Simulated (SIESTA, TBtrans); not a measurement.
# point contact of two Ir(111) tips, apexes (Ir and Ir) 3.09 Å apart as built, 3 x 3 cell (relaxed at zero bias, lead layers held): electron transport, part 2 of 3

The experiment to be met: low-temperature conductance histograms of Rh, Pd, Ir and Pt show a single peak, centred between 1.5 and 2.5 G0, taken as a one-atom contact (Quantum properties of atomic-sized conductors (review, 2002), arXiv cond-mat/0208239). Aim: how much does the transmission of point contact of two Ir(111) tips, apexes (Ir and Ir) 3.09 Å apart as built, 3 x 3 cell (relaxed at zero bias, lead layers held) hang on the level of theory, and what does each level cost? The current runs along the third cell vector; the first and last atoms are layers of the leads.

SIESTA 5.4.2 and TBtrans 5.4.2; PBE, numerical atomic orbitals (SZP), PseudoDojo norm-conserving files converted to PSML; other levels are named step by step (the session's first sound run).

So far. Step 2 (Relaxation with the leads held): The path lists 9 of the run's 10 geometries; the energy of the last one is missing from the table. From the first geometry to the last the energy changes by -5.45 eV. Step 3 (Bulk run of the lead): SIESTA lists orbital radii in bohr. The longest on the lead's atoms, 5.96 bohr, is 3.15 Å, so two such orbitals overlap up to 6.31 Å; the nearest atoms of layers two apart are 9.08 Å apart.

## 4. The junction at zero bias, case PBE, SZP, periodic

This step: PBE, numerical atomic orbitals (SZP), PseudoDojo norm-conserving files converted to PSML; periodic run of the junction (SIESTA 5.4.2).

System of this step: point contact of two Ir(111) tips, apexes (Ir and Ir) 3.09 Å apart as built, 3 x 3 cell as built, then relaxed. The cell holds 71 atoms: 71 Ir. Cell: a = 8.210 Å, b = 8.210 Å, c = 25.210 Å, α = 90.0°, β = 90.0°, γ = 60.0°. Regions: left electrode layer, 27 atoms (27 Ir); scattering region, 17 atoms (17 Ir); right electrode layer, 27 atoms (27 Ir). The structure's axis is c.

The junction runs as a periodic cell, and its Hamiltonian is saved for the transmission.

DEV.fdf reads:

```
SystemLabel DEV
NumberOfAtoms 71
NumberOfSpecies 1
%block ChemicalSpeciesLabel
  1 77 Ir
%endblock ChemicalSpeciesLabel
LatticeConstant 1.0 Ang
%block LatticeVectors
  8.209510 0.000000 0.000000
  4.104755 7.109644 0.000000
  0.000000 0.000000 25.210021
%endblock LatticeVectors
AtomicCoordinatesFormat Ang
%block AtomicCoordinatesAndAtomicSpecies
  0.000000 0.000000 1.117173 1
  1.368252 2.369881 1.117173 1
  2.736503 4.739763 1.117173 1
  2.736503 0.000000 1.117173 1
  4.104755 2.369881 1.117173 1
  5.473006 4.739763 1.117173 1
  5.473006 0.000000 1.117173 1
  6.841258 2.369881 1.117173 1
  8.209510 4.739763 1.117173 1
  1.368252 0.789960 3.351518 1
  2.736503 3.159842 3.351518 1
  4.104755 5.529723 3.351518 1
  4.104755 0.789960 3.351518 1
  5.473006 3.159842 3.351518 1
  6.841258 5.529723 3.351518 1
  6.841258 0.789960 3.351518 1
  8.209510 3.159842 3.351518 1
  9.577761 5.529723 3.351518 1
  2.736503 1.579921 5.585864 1
  4.104755 3.949802 5.585864 1
  5.473006 6.319684 5.585864 1
  5.473006 1.579921 5.585864 1
  6.841258 3.949802 5.585864 1
  8.209510 6.319684 5.585864 1
  8.209510 1.579921 5.585864 1
  9.577761 3.949802 5.585864 1
  10.946013 6.319684 5.585864 1
  5.473252 4.629584 7.608020 1
  4.200575 2.425203 7.607977 1
  6.745964 2.425183 7.608020 1
  5.473445 3.160095 9.575590 1
  5.473716 3.160252 13.407092 1
  5.472975 4.631193 15.380288 1
  4.198720 2.424132 15.380265 1
  6.747218 2.424139 15.380288 1
  2.736503 1.579921 17.389811 1
  4.104755 3.949802 17.389811 1
  5.473006 6.319684 17.389811 1
  5.473006 1.579921 17.389811 1
  6.841258 3.949802 17.389811 1
  8.209510 6.319684 17.389811 1
  8.209510 1.579921 17.389811 1
  9.577761 3.949802 17.389811 1
  10.946013 6.319684 17.389811 1
  0.000000 0.000000 19.624157 1
  1.368252 2.369881 19.624157 1
  2.736503 4.739763 19.624157 1
  2.736503 0.000000 19.624157 1
  4.104755 2.369881 19.624157 1
  5.473006 4.739763 19.624157 1
  5.473006 0.000000 19.624157 1
  6.841258 2.369881 19.624157 1
  8.209510 4.739763 19.624157 1
  1.368252 0.789960 21.858503 1
  2.736503 3.159842 21.858503 1
  4.104755 5.529723 21.858503 1
  4.104755 0.789960 21.858503 1
  5.473006 3.159842 21.858503 1
  6.841258 5.529723 21.858503 1
  6.841258 0.789960 21.858503 1
  8.209510 3.159842 21.858503 1
  9.577761 5.529723 21.858503 1
  2.736503 1.579921 24.092848 1
  4.104755 3.949802 24.092848 1
  5.473006 6.319684 24.092848 1
  5.473006 1.579921 24.092848 1
  6.841258 3.949802 24.092848 1
  8.209510 6.319684 24.092848 1
  8.209510 1.579921 24.092848 1
  9.577761 3.949802 24.092848 1
  10.946013 6.319684 24.092848 1
%endblock AtomicCoordinatesAndAtomicSpecies
XC.Functional GGA
XC.Authors PBE
PAO.BasisSize SZP
PAO.EnergyShift 0.01 Ry
PAO.SplitNorm 0.15
Mesh.Cutoff 250 Ry
ElectronicTemperature 300 K
Spin non-polarized
MaxSCFIterations 200
SCF.MustConverge true
SCF.DM.Tolerance 0.0001
SCF.H.Tolerance 0.001 eV
SCF.Mixer.Method Pulay
SCF.Mixer.Weight 0.05
SCF.Mixer.History 10
WriteMullikenPop 1
%block kgrid.MonkhorstPack
  3 0 0 0.0
  0 3 0 0.0
  0 0 1 0.0
%endblock kgrid.MonkhorstPack
%block TS.Elecs
  Left
  Right
%endblock TS.Elecs
%block TS.Elec.Left
  HS ELEC.TSHS
  chemical-potential Left
  semi-inf-direction -A3
  electrode-position 1
  bulk false
  Eta 0.0001 eV
  Out-of-core true
  tbt.Out-of-core false
%endblock TS.Elec.Left
%block TS.Elec.Right
  HS ELEC.TSHS
  chemical-potential Right
  semi-inf-direction +A3
  electrode-position end -1
  bulk false
  Eta 0.0001 eV
  Out-of-core true
  tbt.Out-of-core false
%endblock TS.Elec.Right
%block TS.ChemPots
  Left
  Right
%endblock TS.ChemPots
%block TS.ChemPot.Left
  mu V/2
  contour.eq
    begin
      C-Left
      T-Left
    end
%endblock TS.ChemPot.Left
%block TS.Contour.C-Left
  part circle
  from -120.0 eV + V/2 to -10 kT + V/2
  points 40
  method g-legendre
%endblock TS.Contour.C-Left
%block TS.Contour.T-Left
  part tail
  from prev to inf
  points 10
  method g-fermi
%endblock TS.Contour.T-Left
%block TS.ChemPot.Right
  mu -V/2
  contour.eq
    begin
      C-Right
      T-Right
    end
%endblock TS.ChemPot.Right
%block TS.Contour.C-Right
  part circle
  from -120.0 eV - V/2 to -10 kT - V/2
  points 40
  method g-legendre
%endblock TS.Contour.C-Right
%block TS.Contour.T-Right
  part tail
  from prev to inf
  points 10
  method g-fermi
%endblock TS.Contour.T-Right
TS.Elecs.Neglect.Principal true
TS.Contours.Eq.Pole 2.5 eV
%block TS.Contours.nEq
  neq
%endblock TS.Contours.nEq
%block TS.Contour.nEq.neq
  part line
  from -|V|/2 - 5 kT to |V|/2 + 5 kT
  delta 0.02 eV
  method mid-rule
%endblock TS.Contour.nEq.neq
SaveElectrostaticPotential true
DM.UseSaveDM true
SolutionMethod diagon
TS.HS.Save true
```

Started as:

```sh
> OMP_NUM_THREADS=1 mpirun -n 4 siesta DEV.fdf > periodic.scf0.out
```

Log:

```text
[set-up: chosen lines alone; mixer, timer, moment and ruler lines and repeats of a warning are left out throughout]
                           *  WELCOME TO SIESTA  *
reinit: Reading from file DEV.fdf
reinit: System Label: DEV
Semicore shell(s) with  8 electrons included in the valence for Ir
# WARNING: This information might be incomplete!
siesta: System type = bulk
initatomlists: Number of atoms, orbitals, and projectors:     71   923  2272
redata: Spin configuration                          = none
redata: Mesh Cutoff                                 =   250.0000 Ry
redata: Max. number of SCF Iter                     =      200
Total number of electrons:  1207.000000
siesta: k-grid: Number of k-points = 5
Attempting to read DM from file... Failed...
InitMesh: MESH = 72 x 72 x 240 = 1244160
InitMesh: Mesh cutoff (required, used) =   250.000   250.483 Ry
[...]
iscf     Eharris(eV)        E_KS(eV)     FreeEng(eV)     dDmax    Ef(eV) dHmax(eV)
   scf:    1  -222586.234271  -221859.687855  -221859.827526  1.927257  0.421097 58.935430
   scf:    2  -195296.610783  -214348.586816  -214348.735850  1.303528 -0.351523261.520472
   scf:    3  -221139.692097  -222207.709563  -222207.854974  1.196533  0.045209 25.922776
   scf:    4  -222030.024047  -222179.606073  -222179.778170  0.089932 -0.017107 29.330867
   scf:    5  -222263.574051  -222254.796307  -222254.949731  0.075343 -0.141907 13.778335
   scf:    6  -222281.936020  -222277.216371  -222277.378891  0.091637 -0.653833  7.758392
   scf:    7  -222289.350268  -222284.962510  -222285.132253  0.081548 -0.951569  4.861146
   scf:    8  -222292.298660  -222290.016976  -222290.187475  0.068989 -1.290384  3.945345
   scf:    9  -222294.774194  -222292.974294  -222293.146156  0.029735 -1.556876  1.718950
   scf:   10  -222293.125660  -222293.543071  -222293.718513  0.031382 -1.624169  2.002220
   scf:   11  -222294.031045  -222294.275942  -222294.454265  0.029485 -1.649809  1.653506
   scf:   12  -222294.840916  -222294.617053  -222294.799488  0.026693 -1.666200  1.026380
   scf:   13  -222294.694608  -222294.727359  -222294.912027  0.011062 -1.681064  0.411821
   scf:   14  -222294.740139  -222294.737229  -222294.921973  0.002293 -1.682767  0.137296
   scf:   15  -222294.743108  -222294.740321  -222294.925039  0.001742 -1.681751  0.129081
   scf:   16  -222294.747491  -222294.744070  -222294.928671  0.003201 -1.680948  0.121167
   scf:   17  -222294.752734  -222294.748740  -222294.933134  0.004658 -1.678193  0.065337
   scf:   18  -222294.752339  -222294.750715  -222294.934995  0.003693 -1.677797  0.035886
   scf:   19  -222294.752291  -222294.751588  -222294.935775  0.002527 -1.677270  0.020186
   scf:   20  -222294.752229  -222294.751917  -222294.936060  0.000312 -1.676737  0.018179
   scf:   21  -222294.752711  -222294.752326  -222294.936411  0.000736 -1.675649  0.013642
   scf:   22  -222294.752727  -222294.752535  -222294.936586  0.000825 -1.674962  0.008871
   scf:   23  -222294.752690  -222294.752619  -222294.936644  0.000654 -1.674491  0.007629
   scf:   24  -222294.752659  -222294.752641  -222294.936662  0.000257 -1.674611  0.004371
   scf:   25  -222294.752669  -222294.752656  -222294.936668  0.000088 -1.674747  0.001623
   scf:   26  -222294.752669  -222294.752662  -222294.936670  0.000029 -1.674733  0.001684
   scf:   27  -222294.752684  -222294.752674  -222294.936673  0.000073 -1.674762  0.001200
   scf:   28  -222294.752678  -222294.752676  -222294.936674  0.000056 -1.674789  0.001075
   scf:   29  -222294.752672  -222294.752674  -222294.936675  0.000052 -1.674829  0.001079
   scf:   30  -222294.752675  -222294.752675  -222294.936675  0.000015 -1.674876  0.000560
SCF Convergence by DM+H criterion
max |DM_out - DM_in|         :     0.0000154486
max |H_out - H_in|      (eV) :     0.0005604867
SCF cycle converged after 30 iterations
[...]
siesta: E_KS(eV) =          -222294.7527
[...]
Max    2.026629    constrained
[...]
siesta: Final energy (eV):
siesta:  Band Struct. =  -38589.983496
siesta:       Kinetic =   62675.527204
siesta:       Hartree =  420632.799944
siesta:         Edftu =       0.000000
siesta:       Eso     =       0.000000
siesta:    Ext. field =       0.000000
siesta:         Exch. =  -39649.540026
siesta:         Corr. =   -2627.713211
siesta:     Bulk bias =       0.000000
siesta:   Exch.-corr. =  -42277.253237
siesta:  Ion-electron = -912359.005382
siesta:       Ion-ion =  249033.178796
siesta:       Ekinion =       0.000000
siesta: D3 dispersion =       0.000000
siesta:         Total = -222294.752675
siesta:         Fermi =      -1.674876
[...]
WARNING: BASIS_ENTHALPY and BASIS_HARRIS_ENTHALPY files are deprecated. They will be removed in future releases.
[...]
dhscf: Vacuum level (max, mean) =    1.803674    1.121801 eV
[...]
Job completed
Job completed
```

Run time: 3.3 min. Hardware: 4 MPI ranks of Arm Neoverse V2, shared host; peak memory 1.2 GiB.

This step gave:

```
free energy  : -222294.9367 eV
Fermi energy : -1.675 eV
orbitals     : 923
```

This run is periodic; the leads' self-energies come in only at the next step. The largest force on an atom between the electrode layers is 2.9 eV/Å.

## 5. Transmission at zero bias, case PBE, SZP, periodic

This step: PBE, numerical atomic orbitals (SZP), PseudoDojo norm-conserving files converted to PSML; Hamiltonian of the periodic cell between leads' self-energies (TBtrans 5.4.2).

With the Hamiltonian fixed, the transmission follows on an energy grid along the real axis; no further self-consistency is needed.

TBT.fdf reads:

```
TS.Voltage 0 eV
TBT.HS DEV.TSHS
%block TBT.k
  4 0 0 0.0
  0 4 0 0.0
  0 0 1 0.0
%endblock TBT.k
%block TBT.Contour.line
  from -0.62 eV to 0.62 eV
  delta 0.04 eV
  method mid-rule
%endblock TBT.Contour.line
TBT.T.Bulk true
TBT.DOS.Gf true
TBT.T.Eig 5
TBT.Elecs.Eta 0.0001 eV
%include DEV.fdf
```

Started as:

```sh
> OMP_NUM_THREADS=1 mpirun -n 4 tbtrans TBT.fdf > periodic.tbt0.out
```

Log:

```text
[set-up: chosen lines alone; mixer, timer, moment and ruler lines and repeats of a warning are left out throughout]
                           *  WELCOME TO TBtrans  *
reinit: Reading from file TBT.fdf
reinit: System Label: DEV
tbt: Number of transport k-points = 10
tbt: Electronic temperature (reference)             =  300.0000 K
tbt: No applied bias
tbt:           >> Electrodes <<
tbt: >> Left
tbt:   Chemical shift                               =    0.000000 eV
tbt:   Electronic temperature                       =  300.000000 K
tbt:   Electrode self-energy imaginary Eta          =  0.1000E-03 eV
tbt: >> Right
tbt:   Chemical shift                               =    0.000000 eV
tbt:   Electronic temperature                       =  300.000000 K
tbt:   Electrode self-energy imaginary Eta          =  0.1000E-03 eV
ts:              >> TBtrans contour <<
 Left principal cell is perfect!
 Right principal cell is perfect!
Region (17): [A]-device
  [ 28 -- 44 ]
  [ 1 -- 27 ]
  [ 28 -- 32 ]
  [ 45 -- 71 ]
  [ 32 -- 44 ]
Region (2): [TRI] device region
tbt: [memory] sum of electrode and sparse: 36.561 MB
tbt: Estimated file size of DEV.TBT.nc: 1.111 MB
[...]
Currents (ensure entire Fermi function window):
Left -> Right, V [V] / I [A]:  0.00000     V /  0.00000     A
Left -> Right, V [V] / P [W]:  0.00000     V /  0.00000     W
```

The job ended after 5.6 min (4 MPI ranks; peak memory 0.44 GiB).

Numbers from this step:

```yaml
transmission_at_the_fermi_level: 0.7167
open_channels_of_the_lead: 13.24
conductance: 0.7268 G₀
```

One spin. Table of transmission by energy, zero at the Fermi level:

| energy (eV) | transmission |
| --- | --- |
| -0.600 | 0.188 |
| -0.560 | 0.227 |
| -0.520 | 0.299 |
| -0.480 | 0.421 |
| -0.440 | 0.492 |
| -0.400 | 0.480 |
| -0.360 | 0.478 |
| -0.320 | 0.534 |
| -0.280 | 0.640 |
| -0.240 | 0.751 |
| -0.200 | 0.796 |
| -0.160 | 0.826 |
| -0.120 | 0.846 |
| -0.080 | 0.831 |
| -0.040 | 0.794 |
| 0.000 | 0.717 |
| 0.040 | 0.665 |
| 0.080 | 0.641 |
| 0.120 | 0.658 |
| 0.160 | 0.710 |
| 0.200 | 0.777 |
| 0.240 | 0.958 |
| 0.280 | 0.976 |
| 0.320 | 0.963 |
| 0.360 | 0.927 |
| 0.400 | 1.01 |
| 0.440 | 1.06 |
| 0.480 | 1.14 |
| 0.520 | 1.30 |
| 0.560 | 1.42 |
| 0.600 | 1.62 |

At the mean Fermi level; k in fractions of b1, b2. Transmission by k:

| k1 | k2 | weight | t |
| --- | --- | --- | --- |
| -0.25 | -1.01e-17 | 0.125 | 0.8744 |
| 0 | 0 | 0.0625 | 0.9213 |
| 0.5 | 2.02e-17 | 0.0625 | 0.9703 |
| -0.25 | 0.25 | 0.125 | 0.3981 |
| 0 | 0.25 | 0.125 | 0.8744 |
| 0.25 | 0.25 | 0.125 | 0.8747 |
| 0.5 | 0.25 | 0.125 | 0.398 |
| -0.25 | 0.5 | 0.125 | 0.398 |
| 0 | 0.5 | 0.0625 | 0.9703 |
| 0.5 | 0.5 | 0.0625 | 0.9702 |

One spin. Table of open channels of the lead by energy, zero at the Fermi level:

energy (eV), open channels of the lead and a bar from the least value:
```
   -0.600       15.1 ###############
   -0.560       15.9 ####################
   -0.480       15.5 #################
   -0.440       16.2 ######################
   -0.360       14.7 #############
   -0.320       14.0 ########
   -0.240       12.9 
   -0.200       12.9 
   -0.160       12.9 
   -0.080       12.9 
   -0.040       12.9 
    0.000       13.2 ###
    0.040       13.6 #####
    0.080       13.6 #####
    0.160       14.4 ##########
    0.200       14.4 ##########
    0.240       15.9 ####################
    0.320       14.4 ##########
    0.360       15.1 ###############
    0.440       16.6 #########################
    0.480       17.0 ###########################
    0.560       16.6 #########################
    0.600       17.4 ##############################
```

Table of eigenchannel transmission by energy, zero at the Fermi level:

| energy (eV) | channel 1 | channel 2 | channel 3 | channel 4 |
| --- | --- | --- | --- | --- |
| -0.600 | 0.170 | 0.0106 | 0.00744 | 3.6e-4 |
| -0.560 | 0.207 | 0.0126 | 0.00799 | 3.0e-4 |
| -0.520 | 0.275 | 0.0161 | 0.00798 | 2.5e-4 |
| -0.440 | 0.462 | 0.0199 | 0.00979 | 2.0e-4 |
| -0.400 | 0.448 | 0.0225 | 0.00930 | 2.1e-4 |
| -0.360 | 0.445 | 0.0237 | 0.00933 | 2.2e-4 |
| -0.320 | 0.506 | 0.0187 | 0.00930 | 2.8e-4 |
| -0.280 | 0.616 | 0.0168 | 0.00663 | 4.8e-4 |
| -0.200 | 0.772 | 0.0181 | 0.00493 | 2.8e-4 |
| -0.160 | 0.804 | 0.0163 | 0.00528 | 2.2e-4 |
| -0.120 | 0.826 | 0.0138 | 0.00573 | 2.0e-4 |
| -0.080 | 0.812 | 0.0128 | 0.00597 | 1.3e-4 |
| -0.040 | 0.775 | 0.0131 | 0.00592 | 8.6e-5 |
| 0.000 | 0.697 | 0.0138 | 0.00599 | 8.3e-5 |
| 0.040 | 0.642 | 0.0153 | 0.00758 | 8.4e-5 |
| 0.080 | 0.611 | 0.0181 | 0.0120 | 8.6e-5 |
| 0.120 | 0.617 | 0.0254 | 0.0161 | 9.0e-5 |
| 0.160 | 0.664 | 0.0296 | 0.0162 | 8.0e-5 |
| 0.200 | 0.730 | 0.0304 | 0.0167 | 7.0e-5 |
| 0.280 | 0.912 | 0.0397 | 0.0245 | 7.1e-5 |
| 0.320 | 0.899 | 0.0361 | 0.0270 | 7.3e-5 |
| 0.360 | 0.844 | 0.0535 | 0.0301 | 7.8e-5 |
| 0.400 | 0.894 | 0.0838 | 0.0362 | 7.2e-5 |
| 0.440 | 0.884 | 0.124 | 0.0533 | 6.7e-5 |
| 0.520 | 0.914 | 0.268 | 0.114 | 5.7e-5 |
| 0.560 | 0.898 | 0.390 | 0.129 | 5.7e-5 |
| 0.600 | 0.919 | 0.470 | 0.226 | 6.0e-5 |

The conductance is 0.727 G0. The largest eigenchannels at the Fermi level pass 0.70 and 0.014 (means over the transverse mesh). By hand: With G0 = 2e²/h = 77.48 µS, G = 0.727 × 77.48 µS = 56.3 µS, a resistance of 17.8 kΩ a cell.

## 6. Self-consistent junction, 0 V, case basis SZ

This step: PBE, numerical atomic orbitals (SZ), PseudoDojo norm-conserving files converted to PSML; periodic run of the junction (SIESTA 5.4.2).

Changed here: basis SZ. A smaller basis is cheaper as a rule and a larger one more complete; the conductance shows what that is worth. The electrode was run again at this level first.

DEV.fdf: that of step 4 with these lines changed.

```diff
@@ -88,3 +88,3 @@
 XC.Authors PBE
-PAO.BasisSize SZP
+PAO.BasisSize SZ
 PAO.EnergyShift 0.01 Ry
```

Started as:

```sh
> OMP_NUM_THREADS=1 mpirun -n 4 siesta DEV.fdf > sz.scf0.out
```

Log:

```text
[...]
initatomlists: Number of atoms, orbitals, and projectors:     71   710  2272
siesta: k-grid: Number of k-points = 5
Attempting to read DM from file... Failed...
InitMesh: MESH = 72 x 72 x 240 = 1244160
[...]
iscf     Eharris(eV)        E_KS(eV)     FreeEng(eV)     dDmax    Ef(eV) dHmax(eV)
[...]
scf:   22  -221661.377131  -221661.377121  -221661.516379  0.000137  3.531984  0.002580
   scf:   23  -221661.377132  -221661.377127  -221661.516383  0.000158  3.532316  0.001982
   scf:   24  -221661.377106  -221661.377117  -221661.516385  0.000226  3.532573  0.001045
   scf:   25  -221661.377112  -221661.377114  -221661.516385  0.000031  3.532519  0.000722
[...]
SCF Convergence by DM+H criterion
max |DM_out - DM_in|         :     0.0000306598
max |H_out - H_in|      (eV) :     0.0007215718
SCF cycle converged after 25 iterations
siesta:         Total = -221661.377114
siesta:         Fermi =       3.532519
dhscf: Vacuum level (max, mean) =   -1.602370   -1.783277 eV
Job completed
```

Run time: 89 s. Hardware: 4 MPI ranks; peak memory 0.98 GiB.

The largest force on an atom between the electrode layers is 2.5 eV/Å.

## 7. Transmission at zero bias, case basis SZ

This step: PBE, numerical atomic orbitals (SZ), PseudoDojo norm-conserving files converted to PSML; Hamiltonian of the periodic cell between leads' self-energies (TBtrans 5.4.2).

TBT.fdf is that of step 5.

Started as:

```sh
> OMP_NUM_THREADS=1 mpirun -n 4 tbtrans TBT.fdf > sz.tbt0.out
```

Log:

```text
[set-up: chosen lines alone; mixer, timer, moment and ruler lines and repeats of a warning are left out throughout]
                           *  WELCOME TO TBtrans  *
reinit: Reading from file TBT.fdf
reinit: System Label: DEV
tbt: Number of transport k-points = 10
tbt: Electronic temperature (reference)             =  300.0000 K
tbt: No applied bias
tbt:           >> Electrodes <<
tbt: >> Left
tbt:   Chemical shift                               =    0.000000 eV
tbt:   Electronic temperature                       =  300.000000 K
[...]
tbt:   Electronic temperature                       =  300.000000 K
tbt:   Electrode self-energy imaginary Eta          =  0.1000E-03 eV
ts:              >> TBtrans contour <<
 Left principal cell is perfect!
 Right principal cell is perfect!
Region (17): [A]-device
  [ 28 -- 44 ]
  [ 1 -- 27 ]
  [ 28 -- 32 ]
  [ 45 -- 71 ]
  [ 32 -- 44 ]
Region (2): [TRI] device region
tbt: [memory] sum of electrode and sparse: 19.859 MB
tbt: Estimated file size of DEV.TBT.nc: 878.688 kB
[...]
Currents (ensure entire Fermi function window):
Left -> Right, V [V] / I [A]:  0.00000     V /  0.00000     A
Left -> Right, V [V] / P [W]:  0.00000     V /  0.00000     W
```

Elapsed: 2.7 min, on 4 MPI ranks; peak memory 0.32 GiB.

One spin. Transmission against energy, zero at the Fermi level:

| energy (eV) | transmission |
| --- | --- |
| -0.600 | 0.0175 |
| -0.560 | 0.0153 |
| -0.520 | 0.0159 |
| -0.480 | 0.0167 |
| -0.440 | 0.0159 |
| -0.400 | 0.0144 |
| -0.360 | 0.0135 |
| -0.320 | 0.0131 |
| -0.280 | 0.0126 |
| -0.240 | 0.0122 |
| -0.200 | 0.0120 |
| -0.160 | 0.0121 |
| -0.120 | 0.0128 |
| -0.080 | 0.0140 |
| -0.040 | 0.0162 |
| 0.000 | 0.0193 |
| 0.040 | 0.0160 |
| 0.080 | 0.0178 |
| 0.120 | 0.0245 |
| 0.160 | 0.0337 |
| 0.200 | 0.0446 |
| 0.240 | 0.0553 |
| 0.280 | 0.0653 |
| 0.320 | 0.0771 |
| 0.360 | 0.0907 |
| 0.400 | 0.0796 |
| 0.440 | 0.0704 |
| 0.480 | 0.0550 |
| 0.520 | 0.0405 |
| 0.560 | 0.0306 |
| 0.600 | 0.0246 |

The conductance is 0.0173 G0, 0.024 times that of the case PBE, SZP, periodic. That is a thermal mean; T at the Fermi level itself gives 0.0193 G0, and T(E) is not smooth near it. The largest eigenchannels at the Fermi level pass 0.013, 0.0045 and 0.0014 (means over the transverse mesh).

[end of part 2 of 3]

[Logs are printed without paths, hosts, clocks, repeated set-up lines and the standing remarks that a program may print on its own settings, such as how far it seeks lower states.]

[Hosts, paths, dates, database ids (printed as entryN), source tags and the programs' standing remarks are cut or masked in the printed files.]

[The hand estimate by Mott's formula is printed only where it lies within 25 % of the full integral.]
